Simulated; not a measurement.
# The hydrogen interstitial H_i (bond centre, by O) in Al2O3 (R-3c) at charge 0, part 2 of 2

How does the lattice of Al2O3 (R-3c) respond to H_i (bond centre, by O) at charge 0, and which states lie at the filling edge? The model is a cell of 80 host atoms with 1 H put in.

Plane-wave PAW DFT, PBEsol; relaxation and single points of a defect supercell.

So far: Starting point; Geometry, PBEsol.

**3. Levels and charges at this geometry**

Level of this step: plane-wave PAW DFT, PBEsol; single point of a neutral defect supercell on the structure relaxed with PBEsol.

The relaxed structure is kept and the sampling changed to a 2×2×2 shifted mesh. This run also reports how far each state near the gap is spread, and the spin density at the nuclei.

The sampling is now a 2×2×2 shifted mesh.

q0_M1.point/input.yaml reads:

```yaml
crystal:
  checkpoint: "../q0_M1.relax.run"
  host: checkpoint
basis:
  ecutwfc: 420
  xc_grid: 2
hamiltonian:
  xc: pbesol
kpoints:
  mp_grid: { grid: [2, 2, 2], shift: [0.5, 0.5, 0.5] }
magnetization:
  spin_polarized: true
  initial_magnetization: 1
  spin_locking: { lock_magnetization: hard }
scf:
  occupations: { method: fermi_dirac, width: 0.01 }
  max_iter: 80
output:
  forces: true
  eigenvalues: true
  charged_corrections:
    epsilon: [3.3, 3.3, 3.26]
    static_epsilon: [9.72, 9.72, 11.81]
    defect_position: [0.525524, 0.35206, 0.448988]
  eigenstates: { localisation: true }
  populations: true
  efg: {}
checkpoint:
  read: "../q0_M1.relax.run"
  write: "../q0_M1.point.run"
  compress: false
  write_wavefunctions: false
  write_every: 100000
```

The run is started by

```console
dft run input.yaml --threads 8 --pin off --max-ram 22609MiB --backend cpu --events-out ev --progress --plain --runs-dir out
```

Numbers of over 12 decimals in the logs are rounded to 6 here.

The log of the run:

```text
[...]
crystal.checkpoint: the structure is that of <dir>, a `relax` run, at its step 13: its result, under pbesol at a charge of 0 e; 81 atoms read, 0 with a starting moment; crystal.structure_sha256 for this input is
[...]
Crystal: 81 atoms, lattice volume = 684.980 Å³
Basis set: ecut = 420 eV, 13367 PW (Γ), exchange–correlation on 144×144×144 points (8 copies of the dense FFT grid, shifted against one another)
Bands: 274, of which v1, the nominal top of the filled ones, is band 193 counted from 1 (192 counted from 0)
Symmetry: 1 space group operations
[...]
k-points: 4 of 8 (time reversal used)
[...]
Starting moments: Σ|m| = 1 μB on 81 of 81 sites; this step starts from the density that it was given
[...]
iter 1 solved again at ethr=3.13e-7 eV; its pass at ethr=3.10e-3 eV (dr2=1.20e-3 eV) is discarded
[...]
SCF iter   6: F=-43842.999998 eV  HF=-43842.999998 eV  |F-HF|=1.43e-8  |Δ(HF+E_count)|=   1.78e-8  Δρ=1.16e-6 (↑1.16e-6 ↓1.15e-6)  dr2=2.79e-8  dr2_m=2.25e-10  M=1.000 μB ∫|m|=1.056 μB  ethr=2.60e-11  ⟨swp⟩=9.6  Hψ=8966  notcnv=0
SCF 1 converged in 6 iterations: F = -43842.999998 eV  dr2 = 2.79e-8
[...]
SCF converged after 6 iterations
Stability checked in part: among states of this total moment the steps that led to this state did not find it unstable. No probe was made; neither looks for a lower state of another moment (fixed_total_moment; see scf.lower_state_search)
Magnetization: 1.0000 μB (193.0000 up, 192.0000 down)
Absolute magnetization: 1.0569 μB (∫|ρ↑−ρ↓|, with the PAW one-centre terms)
[...]
Per-site moments (μB) at R_I (Å): [(4.0952762601916095e-7, 0.767666), (0.00231218, 0.778977), (2.2843746930306842e-5, 0.767435), [... 78 left out ...]
Free energy (F): -43842.999998 eV
[...]
Internal energy: -43842.999998 eV  (E = F + TS)
E sigma→0 (E₀):  -43842.999998 eV
Fermi energy:    11.218081 (↑ 12.153288, ↓ 9.836276) eV
[...]
--- Forces (eV/Å), atoms counted from 1 ---
  atom   1  Al    -0.00058558    -0.00009150     0.00692299
  atom   2  Al    -0.00126002    -0.00043092     0.00990983
  [... 15 atoms left out ...]
  atom  18  O     -0.00340105     0.00651990    -0.00376810
  [... 1 atom left out ...]
  atom  20  O     -0.02339300    -0.01624709    -0.01427858
  [... 5 atoms left out ...]
  atom  26  O      0.00024676     0.02960362    -0.01439178
  [... 14 atoms left out ...]
  atom  41  Al    -0.00863618    -0.00447037     0.00476227
  [... 5 atoms left out ...]
  atom  47  O     -0.00266829    -0.00631272    -0.00312143
  [... 1 atom left out ...]
  atom  49  O      0.02461825    -0.01266188    -0.01171811
  [... 3 atoms left out ...]
  atom  53  Al    -0.00469322     0.00355686     0.00705553
  atom  54  Al    -0.00849114     0.00490830    -0.00470628
  [... 26 atoms left out ...]
  atom  81  H     -0.00041789     0.00051313    -0.00112378
  max |Σ_I F_I| component: 1.22e-6 eV/Å
--- PAW observables at the nuclei: V_zz in 10²¹ V/m², potentials from the cell's mean, atoms counted from 1 ---
  [... 2 lines on atoms farther from the defect left out ...]
  atom   2  Al V_zz =    +0.115931   η = 0.0092   by run symmetry: allowed
            electrostatic potential = -1231.349454 V   contact ρ = 10036.839454 e/Å³   contact ρ_s (e/Å³): all electrons -0.097209, valence -0.095287
  [... 30 lines on atoms farther from the defect left out ...]
  atom  18  O  V_zz =    -3.752416   η = 0.5019   by run symmetry: allowed
[...]
atom  20  O  V_zz =    -3.505648   η = 0.5367   by run symmetry: allowed
[...]
atom  26  O  V_zz =    -3.505166   η = 0.5373   by run symmetry: allowed
[...]
atom  41  Al V_zz =    +0.471429   η = 0.5050   by run symmetry: allowed
[...]
atom  47  O  V_zz =    -3.752740   η = 0.5018   by run symmetry: allowed
[...]
atom  49  O  V_zz =    -3.504872   η = 0.5371   by run symmetry: allowed
[...]
atom  53  Al V_zz =    +0.604086   η = 0.4042   by run symmetry: allowed
[...]
atom  54  Al V_zz =    +0.471208   η = 0.5056   by run symmetry: allowed
[...]
atom  81  H  V_zz =    +0.741163   η = 0.0000   by run symmetry: allowed
[...]
--- Band table (eV; the first three rows and the last of 8) ---
[...]
[... further k-points left out ...]
--- Löwdin populations: 81 sites ---
  site symbol       q [e]    m [muB]
     0     Al      1.7342     0.0005
     1     Al      1.7750     0.0157
  [... 15 atoms left out ...]
    17      O      6.7779    -0.0002
  [... 1 atom left out ...]
    19      O      6.7671     0.0521
  [... 5 atoms left out ...]
    25      O      6.7672     0.0520
  [... 14 atoms left out ...]
    40     Al      1.7362    -0.0015
  [... 5 atoms left out ...]
    46      O      6.7778    -0.0002
  [... 1 atom left out ...]
    48      O      6.7671     0.0521
  [... 3 atoms left out ...]
    52     Al      1.7358     0.0024
    53     Al      1.7362    -0.0015
  [... 26 atoms left out ...]
    80      H      0.9680     0.6135
  spilling = 0.008107 (of n_electrons = 385.000000)
```

The job ended after 79 s (8 threads of Arm Neoverse V2, shared host; peak memory 6.5 GiB).

The column dr2 measures how far the density is from self-consistency, as an energy; F and HF (Harris–Foulkes) agree once it is small.

Under PBEsol at a 2×2×2 shifted mesh the largest force component on this structure is 0.03 eV/Å.

States next to the filling edge at the first k-point, on the run's own zero (eigenstates.tsv). The participation number counts the atoms that a state is spread over, of 81; bands count from 0.

```tsv
spin	band	energy (eV)	occupation	participation	largest share on	share
down	186	7.299	1.00	40.4	O29	0.04
down	187	7.302	1.00	48.3	O6	0.03
down	188	7.339	1.00	49.2	O16	0.03
down	189	7.339	1.00	49.2	O35	0.03
down	190	7.522	1.00	52.0	O76	0.03
down	191	7.522	1.00	52.0	O68	0.03
down	192	12.143	0.00	3.7	H81	0.50
down	193	14.085	0.00	76.7	H81	0.03
down	194	15.455	0.00	78.6	O16	0.02
down	195	16.389	0.00	60.4	Al2	0.03
down	196	16.494	0.00	62.8	Al14	0.02
up	187	7.293	1.00	43.9	O6	0.04
up	188	7.329	1.00	50.3	O16	0.03
up	189	7.329	1.00	50.3	O35	0.03
up	190	7.511	1.00	51.6	O6	0.03
up	191	7.511	1.00	51.6	O48	0.03
up	192	10.218	1.00	3.9	H81	0.47
up	193	14.013	0.00	79.7	O6	0.01
up	194	15.427	0.00	78.9	O16	0.02
up	195	16.323	0.00	53.6	Al2	0.05
up	196	16.487	0.00	62.1	Al14	0.02
up	197	16.630	0.00	71.4	O57	0.02
```

Under PBEsol at the first k-point of a 2×2×2 shifted mesh, the highest filled state is spin up, spread over 4 of 81 atoms, and the lowest empty one, 1.92 eV above it, is spin down, spread over 4 of 81 atoms.

Valence electrons by atom (Löwdin), nearest atoms first, with the excess over far atoms of the same element, which can also hold differences between inequivalent host sites (the log counts sites from 0):

```tsv
atom	distance from the centre (Å)	electrons	excess
Al2	0.93	1.775	0.040
O49	0.96	6.767	-0.012
H81	1.70	0.968	-
O18	2.14	6.778	-0.001
O47	2.21	6.778	-0.001
O20	2.25	6.767	-0.012
Al53	2.26	1.736	0.001
O26	2.27	6.767	-0.012
```

The largest moments in the atoms' spheres: H81 0.53, O57 0.05, O49 0.05, O65 0.05, O20 0.05, O38 0.05 μB.

Contact couplings A = (2/3) μ0 ge μB gN μN ρs / (2S h), for each element's most abundant magnetic isotope:

```tsv
atom	isotope	distance from the centre (Å)	contact spin density (e/Å³)	A (MHz)
H81	1H	1.70	1.93	1279.5
O57	17O	2.98	0.400	-35.9
O49	17O	0.96	0.399	-35.9
O65	17O	2.99	0.399	-35.9
O20	17O	2.25	0.399	-35.8
O38	17O	3.62	0.399	-35.8
O26	17O	2.27	0.398	-35.8
Al73	27Al	3.50	-0.0973	-16.8
Al2	27Al	0.93	-0.0972	-16.8
Al12	27Al	4.82	0.0371	6.4
```

**4. Results**

```
charge                                                                 : 0
total moment                                                           : 1.00 μB, locked in the input
energy gained in the first finished relaxation of this state as set up : 14.60 eV, from the start as set up
largest displacement from the places given at the start                : 1.70 Å
neighbours of H81                                                      : Al 1.92, Al 1.92, O 2.04, O 2.04, O 2.04, O 2.04, O 2.04, O 2.04 Å
highest filled state at the first k-point                              : spin up, spread over 4 of 81 atoms
lowest empty state at the first k-point                                : 1.92 eV above it, spin down, spread over 4 of 81 atoms
largest moment in an atom's sphere                                     : 0.53 μB on H81
largest contact hyperfine coupling                                     : 1280 MHz (1H, H81)
```

At charge 0 the cell relaxes by 14.60 eV from its start (a figure that depends in part on that start) in its first finished relaxation; after the last one (PBEsol) atoms stand up to 1.70 Å from the places given at the start; at the first k-point the highest filled state is spread over 4 of 81 atoms and the lowest empty one lies 1.92 eV above it. place-levels (PBEsol) holds charge 0 at 1 μB, and puts (+1/0) at 4.81 eV (no change of the lowest state) and (0/−1) at 3.76 eV (no change of the lowest state) above the valence top, with a gap of 6.03 eV. The energy fell by 14.601 eV from the randomly displaced start; against the sites as typed, H81 ends farthest off, by 1.70 Å, once the mean shift is taken out. H81 ends 1.70 Å from where it was put, so the defect's name tells the start alone. What this leaves open: PBEsol makes the gap too small and tends to spread out bound carriers.

[Logs are printed without paths, hosts, clocks, repeated set-up lines and the standing remarks that a program may print on its own settings, such as how far it seeks lower states.]

[Hosts, paths, dates, database ids (printed as entryN), source tags and the programs' standing remarks are cut or masked in the printed files.]

[A defect's name tells the site on which it was built; relaxed atoms can leave that site.]

[For some hosts the program warned that the k-mesh of the response run may be too coarse for force constants and the static dielectric constant; such warnings are not shown here.]
